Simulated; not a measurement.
**Mg_Sr (−1) in a 48-atom cell of SrBr2 (Pnma)**

How does the lattice of SrBr2 (Pnma) respond to Mg_Sr at charge −1, and which states lie at the filling edge? The model is a cell of 48 host atoms with 1 Sr taken out and 1 Mg put in.

Method: plane-wave PAW DFT, PBEsol; relaxation and single points of a defect supercell at fixed charge in a uniform background.

**1. Starting point**

The cell holds 48 atoms: 15 Sr, 1 Mg and 32 Br. Its edges and angles: a = 14.399 Å, b = 14.399 Å, c = 14.399 Å, α = 77.5°, β = 142.0°, γ = 115.3°. It derives from SrBr2 (space group Pnma). Nearest the centre at fractional (0.693, 0.652, 0.709): Mg16 at 0.00 Å, Br36 at 3.04 Å, Br34 at 3.04 Å, Br40 at 3.05 Å, Br20 at 3.12 Å, Br21 at 3.12 Å, Br23 at 3.12 Å, Br44 at 3.13 Å. The cell carries charge −1.

Screening for the image-charge correction: ε∞ = (3.26, 3.26, 3.29), ε0 = (6.43, 6.55, 6.35), computed on the host (DFPT, PBEsol).

The cell's shortest repeat is 9.4 Å.

The total moment is held at 1 μB.

**2. Relaxation, PBEsol**

Each atom starts 0.05 Å or so off its site in a random direction: a symmetric start keeps its symmetry, and would miss off-centre moves and Jahn–Teller distortions. Forces are taken at the zone centre alone. The cell holds 1 electron more than the neutral one, with a uniform background that keeps it neutral on the whole. The electron count is odd, so at least one spin is unpaired; this run locks the moment at 1 μB.

Input file qm1_M1.relax/input.yaml:

```yaml
crystal:
  lattice:
    - [-11.22793381, 4.68531592, 7.70129126]
    - [11.22793381, -4.68531592, 7.70129126]
    - [11.22793381, 4.68531592, -7.70129126]
  atoms:
    - { symbol: Sr, position: [0.19314352, 0.48405612, 0.5409126] }
    - { symbol: Sr, position: [0.19314352, 0.98405612, 0.0409126] }
    - { symbol: Sr, position: [0.69314352, 0.48405612, 0.0409126] }
    - { symbol: Sr, position: [0.69314352, 0.98405612, 0.5409126] }
    - { symbol: Sr, position: [0.30685648, 0.01594388, 0.4590874] }
    - { symbol: Sr, position: [0.30685648, 0.51594388, 0.9590874] }
    - { symbol: Sr, position: [0.80685648, 0.01594388, 0.9590874] }
    - { symbol: Sr, position: [0.80685648, 0.51594388, 0.4590874] }
    - { symbol: Sr, position: [0.30685648, 0.34776908, 0.2909126] }
    - { symbol: Sr, position: [0.30685648, 0.84776908, 0.7909126] }
    - { symbol: Sr, position: [0.80685648, 0.34776908, 0.7909126] }
    - { symbol: Sr, position: [0.80685648, 0.84776908, 0.2909126] }
    - { symbol: Sr, position: [0.19314352, 0.15223092, 0.7090874] }
    - { symbol: Sr, position: [0.19314352, 0.65223092, 0.2090874] }
    - { symbol: Sr, position: [0.69314352, 0.15223092, 0.2090874] }
    - { symbol: Sr, position: [0.69314352, 0.65223092, 0.7090874] }
    - { symbol: Br, position: [0.18381486, 0.00404352, 0.57022867] }
    - { symbol: Br, position: [0.18381486, 0.50404352, 0.07022867] }
    - { symbol: Br, position: [0.68381486, 0.00404352, 0.07022867] }
    - { symbol: Br, position: [0.68381486, 0.50404352, 0.57022867] }
    - { symbol: Br, position: [0.31618514, 0.49595648, 0.42977133] }
    - { symbol: Br, position: [0.31618514, 0.99595648, 0.92977133] }
    - { symbol: Br, position: [0.81618514, 0.49595648, 0.92977133] }
    - { symbol: Br, position: [0.81618514, 0.99595648, 0.42977133] }
    - { symbol: Br, position: [0.43496166, 0.37241773, 0.18745608] }
    - { symbol: Br, position: [0.43496166, 0.87241773, 0.68745608] }
    - { symbol: Br, position: [0.93496166, 0.37241773, 0.68745608] }
    - { symbol: Br, position: [0.93496166, 0.87241773, 0.18745608] }
    - { symbol: Br, position: [0.18381486, 0.11358619, 0.17977133] }
    - { symbol: Br, position: [0.18381486, 0.61358619, 0.67977133] }
    - { symbol: Br, position: [0.68381486, 0.11358619, 0.67977133] }
    - { symbol: Br, position: [0.68381486, 0.61358619, 0.17977133] }
    - { symbol: Br, position: [0.06503834, 0.25249442, 0.43745608] }
    - { symbol: Br, position: [0.06503834, 0.75249442, 0.93745608] }
    - { symbol: Br, position: [0.56503834, 0.25249442, 0.93745608] }
    - { symbol: Br, position: [0.56503834, 0.75249442, 0.43745608] }
    - { symbol: Br, position: [0.06503834, 0.12758227, 0.81254392] }
    - { symbol: Br, position: [0.06503834, 0.62758227, 0.31254392] }
    - { symbol: Br, position: [0.56503834, 0.12758227, 0.31254392] }
    - { symbol: Br, position: [0.56503834, 0.62758227, 0.81254392] }
    - { symbol: Br, position: [0.31618514, 0.38641381, 0.82022867] }
    - { symbol: Br, position: [0.31618514, 0.88641381, 0.32022867] }
    - { symbol: Br, position: [0.81618514, 0.38641381, 0.32022867] }
    - { symbol: Br, position: [0.81618514, 0.88641381, 0.82022867] }
    - { symbol: Br, position: [0.43496166, 0.24750558, 0.56254392] }
    - { symbol: Br, position: [0.43496166, 0.74750558, 0.06254392] }
    - { symbol: Br, position: [0.93496166, 0.24750558, 0.06254392] }
    - { symbol: Br, position: [0.93496166, 0.74750558, 0.56254392] }
  supercell: [1, 1, 1]
  defects: [{ substitution: { at: 15, symbol: Mg } }]
total_charge: -1
basis:
  ecutwfc: 420
  xc_grid: 2
hamiltonian:
  xc: pbesol
kpoints:
  mp_grid: { grid: [1, 1, 1] }
magnetization:
  spin_polarized: true
  initial_magnetization: 1
  spin_locking: { lock_magnetization: hard }
scf:
  occupations: { method: fixed }
  max_iter: 80
output:
  forces: true
  charged_corrections: { epsilon: [3.26, 3.26, 3.29], static_epsilon: [6.43, 6.55, 6.35] }
relax:
  f_tol: 0.02
  max_steps: 80
  random_displacement: { amplitude: 0.05, seed: 92 }
checkpoint:
  write: "../qm1_M1.relax.run"
  compress: false
  write_wavefunctions: true
  write_every: 100000
```

Launch:

```bash
$ dft run input.yaml --threads 4 --pin off --max-ram 6594MiB --backend cpu --events-out ev --progress --plain --runs-dir out
```

Numbers of over 12 decimals in the logs are rounded to 6 here.

The log of the run:

```text
[... repeated set-up lines and file paths are left out, and long positions are rounded to six places ...]
Engine: dft, aarch64-unknown-linux-gnu
Pseudopotentials: kind: paw
Pseudopotential: Sr, paw, valence charge 10, recommended cutoff 420 eV (normal), Sr.paw
Pseudopotential: Mg, paw, valence charge 10, recommended cutoff 420 eV (normal), Mg.paw
Pseudopotential: Br, paw, valence charge 7, recommended cutoff 420 eV (normal), Br.paw
Functional definition: PBEsol
  exchange = pbesol_x
  correlation = pbesol_c
Crystal: 48 atoms, lattice volume = 1620.549 Å³
Basis set: ecut = 420 eV, 31671 PW (Γ), exchange–correlation on 200×200×200 points (8 copies of the dense FFT grid, shifted against one another)
Bands: 241, of which v1, the nominal top of the filled ones, is band 193 counted from 1 (192 counted from 0)
Symmetry: 1 space group operations
k-points: 1
Non-local potential: Sr, projectors of the file, l = 0: 3, l = 1: 2, l = 2: 2
Non-local potential: Mg, projectors of the file, l = 0: 3, l = 1: 2, l = 2: 1
Non-local potential: Br, projectors of the file, l = 0: 2, l = 1: 2, l = 2: 2
PAW form: soft (Blöchl's): semilocal exchange-correlation on the pseudo side does not see the compensation charge
PAW frozen core: Sr, regenerated for the run's functional, and the local potential with it (the file was generated under x = pbe(κ = 0.804, μ = 0.219515), c = pbe(β = 0.066725))
PAW frozen core: Mg, regenerated for the run's functional, and the local potential with it (the file was generated under x = pbe(κ = 0.804, μ = 0.219515), c = pbe(β = 0.066725))
PAW frozen core: Br, regenerated for the run's functional, and the local potential with it (the file was generated under x = pbe(κ = 0.804, μ = 0.219515), c = pbe(β = 0.066725))
PAW one-centre angular grid: Sr, 110 points (default); XC on 64 Gauss nodes
PAW one-centre angular grid: Mg, 110 points (default); XC on 64 Gauss nodes
PAW one-centre angular grid: Br, 110 points (default); XC on 64 Gauss nodes
Initial density: superposition of atomic densities (chi_scale 0.1, normalization cell, long waves kept (reshape's long-wave potential 0.14 eV rms))
Starting moments: Σ|m| = 1 μB on 48 of 48 sites
Initial wavefunctions: pseudopotential atomic-orbital guess
Functional: x = pbesol(κ = 0.804, μ = 0.123457), c = pbesol(β = 0.046)
SCF iter   1: F=—  HF=-141975.487343 eV  |F-HF|=—  |Δ(HF+E_count)|=         —  Δρ=1.84e-2 (↑1.82e-2 ↓1.84e-2)  dr2=5.75e1  dr2_m=8.68e-3  M=1.000 μB ∫|m|=1.004 μB  β_m=0.30  ethr=3.10e-3  ⟨swp⟩=9.0  Hψ=2173  notcnv=0  defer=92
preconditioner: auto → Resta (q_TF=auto, 2.147 Å⁻¹)  ε∞=5.1  [insulator: Δε(μ)=0.174 eV  Ē_g=6.327 eV  n_scr=260 (ndim 8)  ℏωp=12.8 eV  f_vac=0.013  ε∞_Penn≈5.1]
spin=Collinear: Resta preconditioning applied to the charge; magnetization (m = ρ↑ − ρ↓) channel mixes plain (no charge-response kernel on spin).
SCF iter   2: F=—  HF=-141964.208413 eV  |F-HF|=—  |Δ(HF+E_count)|=    1.13e1  Δρ=1.16e-2 (↑1.13e-2 ↓1.16e-2)  dr2=2.42e1  dr2_m=7.34e-3  M=1.000 μB ∫|m|=1.008 μB  β_m=0.56  ethr=3.10e-3  ⟨swp⟩=5.0  Hψ=765  notcnv=0  defer=88
SCF iter   3: F=—  HF=-141955.539773 eV  |F-HF|=—  |Δ(HF+E_count)|=    8.67e0  Δρ=2.92e-3 (↑2.91e-3 ↓2.92e-3)  dr2=1.37e0  dr2_m=1.99e-3  M=1.000 μB ∫|m|=1.053 μB  β_m=0.78  ethr=3.10e-3  ⟨swp⟩=7.5  Hψ=901  notcnv=0  defer=89
SCF iter   4: F=—  HF=-141955.357635 eV  |F-HF|=—  |Δ(HF+E_count)|=   1.82e-1  Δρ=1.29e-3 (↑1.25e-3 ↓1.29e-3)  dr2=2.02e-1  dr2_m=7.45e-5  M=1.000 μB ∫|m|=1.061 μB  β_m=0.84  ethr=3.55e-4  ⟨swp⟩=4.5  Hψ=822  notcnv=0  defer=93
SCF iter   5: F=—  HF=-141955.352281 eV  |F-HF|=—  |Δ(HF+E_count)|=   5.35e-3  Δρ=3.07e-4 (↑2.95e-4 ↓3.07e-4)  dr2=1.47e-2  dr2_m=2.03e-5  M=1.000 μB ∫|m|=1.060 μB  β_m=0.92  ethr=5.24e-5  ⟨swp⟩=4.0  Hψ=673  notcnv=0  defer=93
SCF iter   6: F=—  HF=-141955.365750 eV  |F-HF|=—  |Δ(HF+E_count)|=   1.35e-2  Δρ=9.86e-5 (↑9.86e-5 ↓9.78e-5)  dr2=1.07e-3  dr2_m=1.31e-6  M=1.000 μB ∫|m|=1.064 μB  β_m=0.95  ethr=3.81e-6  ⟨swp⟩=5.5  Hψ=672  notcnv=0  defer=93
SCF iter   7: F=—  HF=-141955.367729 eV  |F-HF|=—  |Δ(HF+E_count)|=   1.98e-3  Δρ=2.68e-5 (↑2.68e-5 ↓2.65e-5)  dr2=9.47e-5  dr2_m=1.63e-7  M=1.000 μB ∫|m|=1.064 μB  β_m=0.97  ethr=2.78e-7  ⟨swp⟩=2.5  Hψ=874  notcnv=0  defer=93
SCF iter   8: F=—  HF=-141955.368028 eV  |F-HF|=—  |Δ(HF+E_count)|=   3.00e-4  Δρ=9.68e-6 (↑9.68e-6 ↓9.66e-6)  dr2=9.05e-6  dr2_m=7.15e-8  M=1.000 μB ∫|m|=1.064 μB  β_m=0.99  ethr=2.60e-9  ⟨swp⟩=3.5  Hψ=1860  notcnv=0
SCF iter   9: F=-141955.368052 eV  HF=-141955.368051 eV  |F-HF|=9.77e-7  |Δ(HF+E_count)|=   2.27e-5  Δρ=3.32e-6 (↑3.32e-6 ↓3.19e-6)  dr2=8.72e-7  dr2_m=1.88e-9  M=1.000 μB ∫|m|=1.064 μB  ethr=2.35e-9  ⟨swp⟩=4.5  Hψ=1335  notcnv=0
SCF 1 converged in 9 iterations: F = -141955.368052 eV  dr2 = 8.72e-7
  greatest PAW one-centre occupation: 1.000 electrons in one spin orbital (limit 2), on the Mg atom at site 15 (counted from 0), in its partial waves of l = 0
relax step   1: F+E_penalty+E_count = -141955.36805209 eV  Δ(F+E_penalty+E_count) = +0.000e0 eV  max|allowed force component| = 5.049e-1 eV/Å  Δτ_max = 0.0000 Å  (9 SCF iters, dr2 threshold 1.00e-5 eV, accepted)
[... the SCF cycles and remarks between the steps are left out from here to the last step ...]
relax step   2: F+E_penalty+E_count = -141955.65937424 eV  Δ(F+E_penalty+E_count) = -2.913e-1 eV  max|allowed force component| = 1.285e-1 eV/Å  Δτ_max = 0.1124 Å  (6 SCF iters, dr2 threshold 1.59e-5 eV, accepted)
relax step   3: F+E_penalty+E_count = -141955.69018934 eV  Δ(F+E_penalty+E_count) = -3.082e-2 eV  max|allowed force component| = 6.699e-2 eV/Å  Δτ_max = 0.0524 Å  (6 SCF iters, dr2 threshold 1.03e-6 eV, accepted)
relax step   4: F+E_penalty+E_count = -141955.69974948 eV  Δ(F+E_penalty+E_count) = -9.560e-3 eV  max|allowed force component| = 6.515e-2 eV/Å  Δτ_max = 0.0878 Å  (7 SCF iters, accepted)
relax step   5: F+E_penalty+E_count = -141955.70387044 eV  Δ(F+E_penalty+E_count) = -4.121e-3 eV  max|allowed force component| = 1.246e-2 eV/Å  Δτ_max = 0.0360 Å  (5 SCF iters, dr2 threshold 1.15e-6 eV, accepted)
iter 1 solved again at ethr=1.59e-10 eV; its pass at ethr=3.10e-3 eV (dr2=6.11e-7 eV) is discarded
SCF iter   1: F=—  HF=-141955.703870 eV  |F-HF|=—  |Δ(HF+E_count)|=         —  Δρ=2.38e-6 (↑2.35e-6 ↓2.38e-6)  dr2=6.11e-7  dr2_m=2.15e-9  M=1.000 μB ∫|m|=1.070 μB  β_m=0.30  ethr=1.59e-10  ⟨swp⟩=1.0  Hψ=1184  notcnv=0  defer=91
SCF iter   2: F=—  HF=-141955.703870 eV  |F-HF|=—  |Δ(HF+E_count)|=   9.08e-8  Δρ=1.80e-6 (↑1.77e-6 ↓1.80e-6)  dr2=3.94e-7  dr2_m=1.25e-9  M=1.000 μB ∫|m|=1.070 μB  β_m=0.65  ethr=1.59e-10  ⟨swp⟩=1.5  Hψ=399  notcnv=0  defer=91
SCF iter   3: F=-141955.703871 eV  HF=-141955.703871 eV  |F-HF|=1.66e-8  |Δ(HF+E_count)|=   2.63e-7  Δρ=4.13e-7 (↑4.13e-7 ↓3.94e-7)  dr2=1.97e-8  dr2_m=6.81e-11  M=1.000 μB ∫|m|=1.070 μB  ethr=2.60e-11  ⟨swp⟩=3.0  Hψ=1635  notcnv=0
SCF 6 converged in 3 iterations: F = -141955.703871 eV  dr2 = 1.97e-8
relax step   6: F+E_penalty+E_count = -141955.70387061 eV  Δ(F+E_penalty+E_count) = -1.672e-7 eV  max|allowed force component| = 1.244e-2 eV/Å  Δτ_max = 0.0000 Å  (3 SCF iters, accepted)
NSCF: frozen V_eff on 1 k-points
the band table was solved once a step of the walk had ended and its energy, with any forces and stress, was formed, with the checks that follow a solve (2630 applications of the Hamiltonian). They found nothing against the state; [...]
SCF converged after 3 iterations
Magnetization: 1.0000 μB (193.0000 up, 192.0000 down)
Absolute magnetization: 1.0731 μB (∫|ρ↑−ρ↓|, with the PAW one-centre terms)
Spin contamination: 0.0020 ħ² per cell (⟨S²⟩ above its minimum at these occupations)
Per-site moments (μB) at R_I (Å): [(0.00504519, 1.247758), (0.00560013, 1.244957), (0.00503405, 1.247813), [... 45 left out ...]
Free energy (F): -141955.703871 eV
Harris-Foulkes:  -141955.703871 eV  (|F-HF|=1.66e-8)
Internal energy: -141955.703871 eV  (E = F + TS)
E sigma→0 (E₀):  -141955.703871 eV
Fermi energy:    6.417585 (↑ 6.417585, ↓ 2.719590) eV
--- Per-component energies (eV) ---
  E_band       = -2774.373404
  E_kinetic    = 8047.627288
  E_local      = -20677.999420  (includes V_loc(G=0)·N_el)
  E_nonlocal   = 5410.062884
  E_hartree    = 5644.976978
  E_xc         = -10999.612683
  E_vxc        = -5816.884049  (∫ρ·V_xc dr)
  E_paw        = -110440.482650  (= ΣΔE_a)
  E_vpaw       = -1027.136973  (= ΣTr[D̂ρ^β])
  E_aug_tail   = -0.000022  (compensation charges beyond the density's cutoff)
  E_ewald      = -18945.302970
  E_core_change = 5.026724  (= ΣΔE_core)
  E_smearing   = -0.000000  (= −TS)
  E_closure    = -0.000000  (closes the sum)
  E_deformation_potential = -10.580792  (in the stress; not in F)
  Σ components = -141955.703871   (vs F -141955.703871, Δ=0.00e0)
--- Forces (eV/Å), atoms counted from 1 ---
  atom   1  Sr     0.00798059     0.00590241    -0.00658141
  atom   2  Sr    -0.00293512    -0.00206144    -0.00187212
  atom   3  Sr     0.00639808    -0.00610970    -0.00118701
  [... 10 atoms left out ...]
  atom  14  Sr     0.00317642    -0.00002422     0.00805574
  [... 1 atom left out ...]
  atom  16  Mg    -0.00720226    -0.00117225    -0.01017395
  [... 3 atoms left out ...]
  atom  20  Br     0.00302283     0.00007682    -0.00795159
  atom  21  Br    -0.00050487     0.01028301     0.00368344
  [... 1 atom left out ...]
  atom  23  Br    -0.00197795    -0.01243645     0.00316727
  [... 10 atoms left out ...]
  atom  34  Br     0.00459304    -0.00297103    -0.00221950
  [... 1 atom left out ...]
  atom  36  Br     0.00328811     0.00317030    -0.00020511
  [... 3 atoms left out ...]
  atom  40  Br    -0.00350900     0.00034996     0.00465290
  [... 3 atoms left out ...]
  atom  44  Br     0.00414765    -0.00009090     0.00381634
  [... 4 atoms left out ...]
  max |Σ_I F_I| component: 5.54e-5 eV/Å
--- Charged-cell corrections in eV (Makov–Payne, q = -1.000 e, ε = [6.430, 6.550, 6.350]) ---
  F (periodic)     = -141955.703871  (uncorrected; the corrections below are reported, never added to it)
  E_corr1          = +0.260469  (monopole, q²α_M/2ε̄L, of the cell on which ε is isotropic)
  F Makov-Payne    = -141955.443402  (F + E_corr1; no measured alignment; for a localised charge, not one spread in a band: unchecked)
  no potential alignment in this run, which stands beside a crystal: run the host's input off dft write-host-input, and read the two finished runs by dft place-levels (neither reads a slab, a wire or a sheet, whose cell leaves a vacuum)
--- Band table (eV) ---
  k-point 0 ↑: bands = ["-70.8943", "-37.8537", "-37.8369", "-37.8351", [... 233 left out ...] "9.2430", "9.3212", "9.3519", "9.3664"]
  k-point 0 ↓: bands = ["-70.8191", "-37.7657", "-37.7523", "-37.7505", [... 233 left out ...] "9.2968", "9.3367", "9.3623", "9.3915"]
--- Relaxed structure (6 steps of the walk, 6 accepted, 0 SCFs on fresh bases) ---
  F+E_penalty+E_count = -141955.70387061 eV   max|allowed force component| = 1.244e-2 eV/Å
  atoms:
    - { symbol: Sr, position: [0.198271, 0.486722, 0.538762] }
    - { symbol: Sr, position: [0.187720, 0.979085, 0.039533] }
    - { symbol: Sr, position: [0.698164, 0.486657, 0.038849] }
    [... 10 atoms left out ...]
    - { symbol: Sr, position: [0.193117, 0.651275, 0.208659] }
    [... 1 atom left out ...]
    - { symbol: Mg, position: [0.694933, 0.653162, 0.709270] }
    [... 3 atoms left out ...]
    - { symbol: Br, position: [0.684932, 0.504065, 0.569681] }
    - { symbol: Br, position: [0.313485, 0.496078, 0.425455] }
    [... 1 atom left out ...]
    - { symbol: Br, position: [0.821201, 0.496089, 0.933196] }
    [... 10 atoms left out ...]
    - { symbol: Br, position: [0.044724, 0.747962, 0.928910] }
    [... 1 atom left out ...]
    - { symbol: Br, position: [0.569513, 0.747889, 0.453919] }
    [... 3 atoms left out ...]
    - { symbol: Br, position: [0.569662, 0.626230, 0.807025] }
    [... 3 atoms left out ...]
    - { symbol: Br, position: [0.816550, 0.888862, 0.822828] }
    [... 4 atoms left out ...]
```

Elapsed: 79 s, on 4 threads of Arm Neoverse V2, shared host; peak memory 2.7 GiB.

Step by step:

| step | energy less that of the first step (eV) | largest force component (eV/Å) |
| --- | --- | --- |
| 1 | 0.0000 | 0.5049 |
| 2 | -0.2913 | 0.1285 |
| 3 | -0.3221 | 0.0670 |
| 4 | -0.3317 | 0.0651 |
| 5 | -0.3358 | 0.0125 |
| 6 | -0.3358 | 0.0124 |

The atoms that moved most (Å, from the sites as typed, ahead of the random displacement, the mean shift of all atoms taken out):

```csv
atom,dx,dy,dz,length
Br36,0.083,0.118,-0.129,0.193
Br34,0.081,-0.116,-0.127,0.190
Br40,-0.129,0.000,0.066,0.145
Sr1,-0.052,-0.001,0.075,0.091
Sr3,-0.051,0.000,0.073,0.089
Sr4,-0.012,0.010,-0.071,0.073
Sr2,-0.011,-0.011,-0.071,0.073
Br38,0.057,-0.001,0.034,0.066
```

The largest force component ends at 0.0124 eV/Å, within the tolerance of 0.02 eV/Å. The energy fell by 0.34 eV, counted from the randomly displaced start.

Neighbours of Mg16 at the end:

```csv
atom,distance (Å)
Br34,2.847
Br36,2.848
Br40,2.925
Br20,3.133
Br23,3.153
Br21,3.156
Br44,3.171
Sr14,4.683
```

(Continued in part 2 of 2.)

[Logs are printed without paths, hosts, clocks, repeated set-up lines and the standing remarks that a program may print on its own settings, such as how far it seeks lower states.]

[Hosts, paths, dates, database ids (printed as entryN), source tags and the programs' standing remarks are cut or masked in the printed files.]

[A defect's name tells the site on which it was built; relaxed atoms can leave that site.]

[For some hosts the program warned that the k-mesh of the response run may be too coarse for force constants and the static dielectric constant; such warnings are not shown here.]
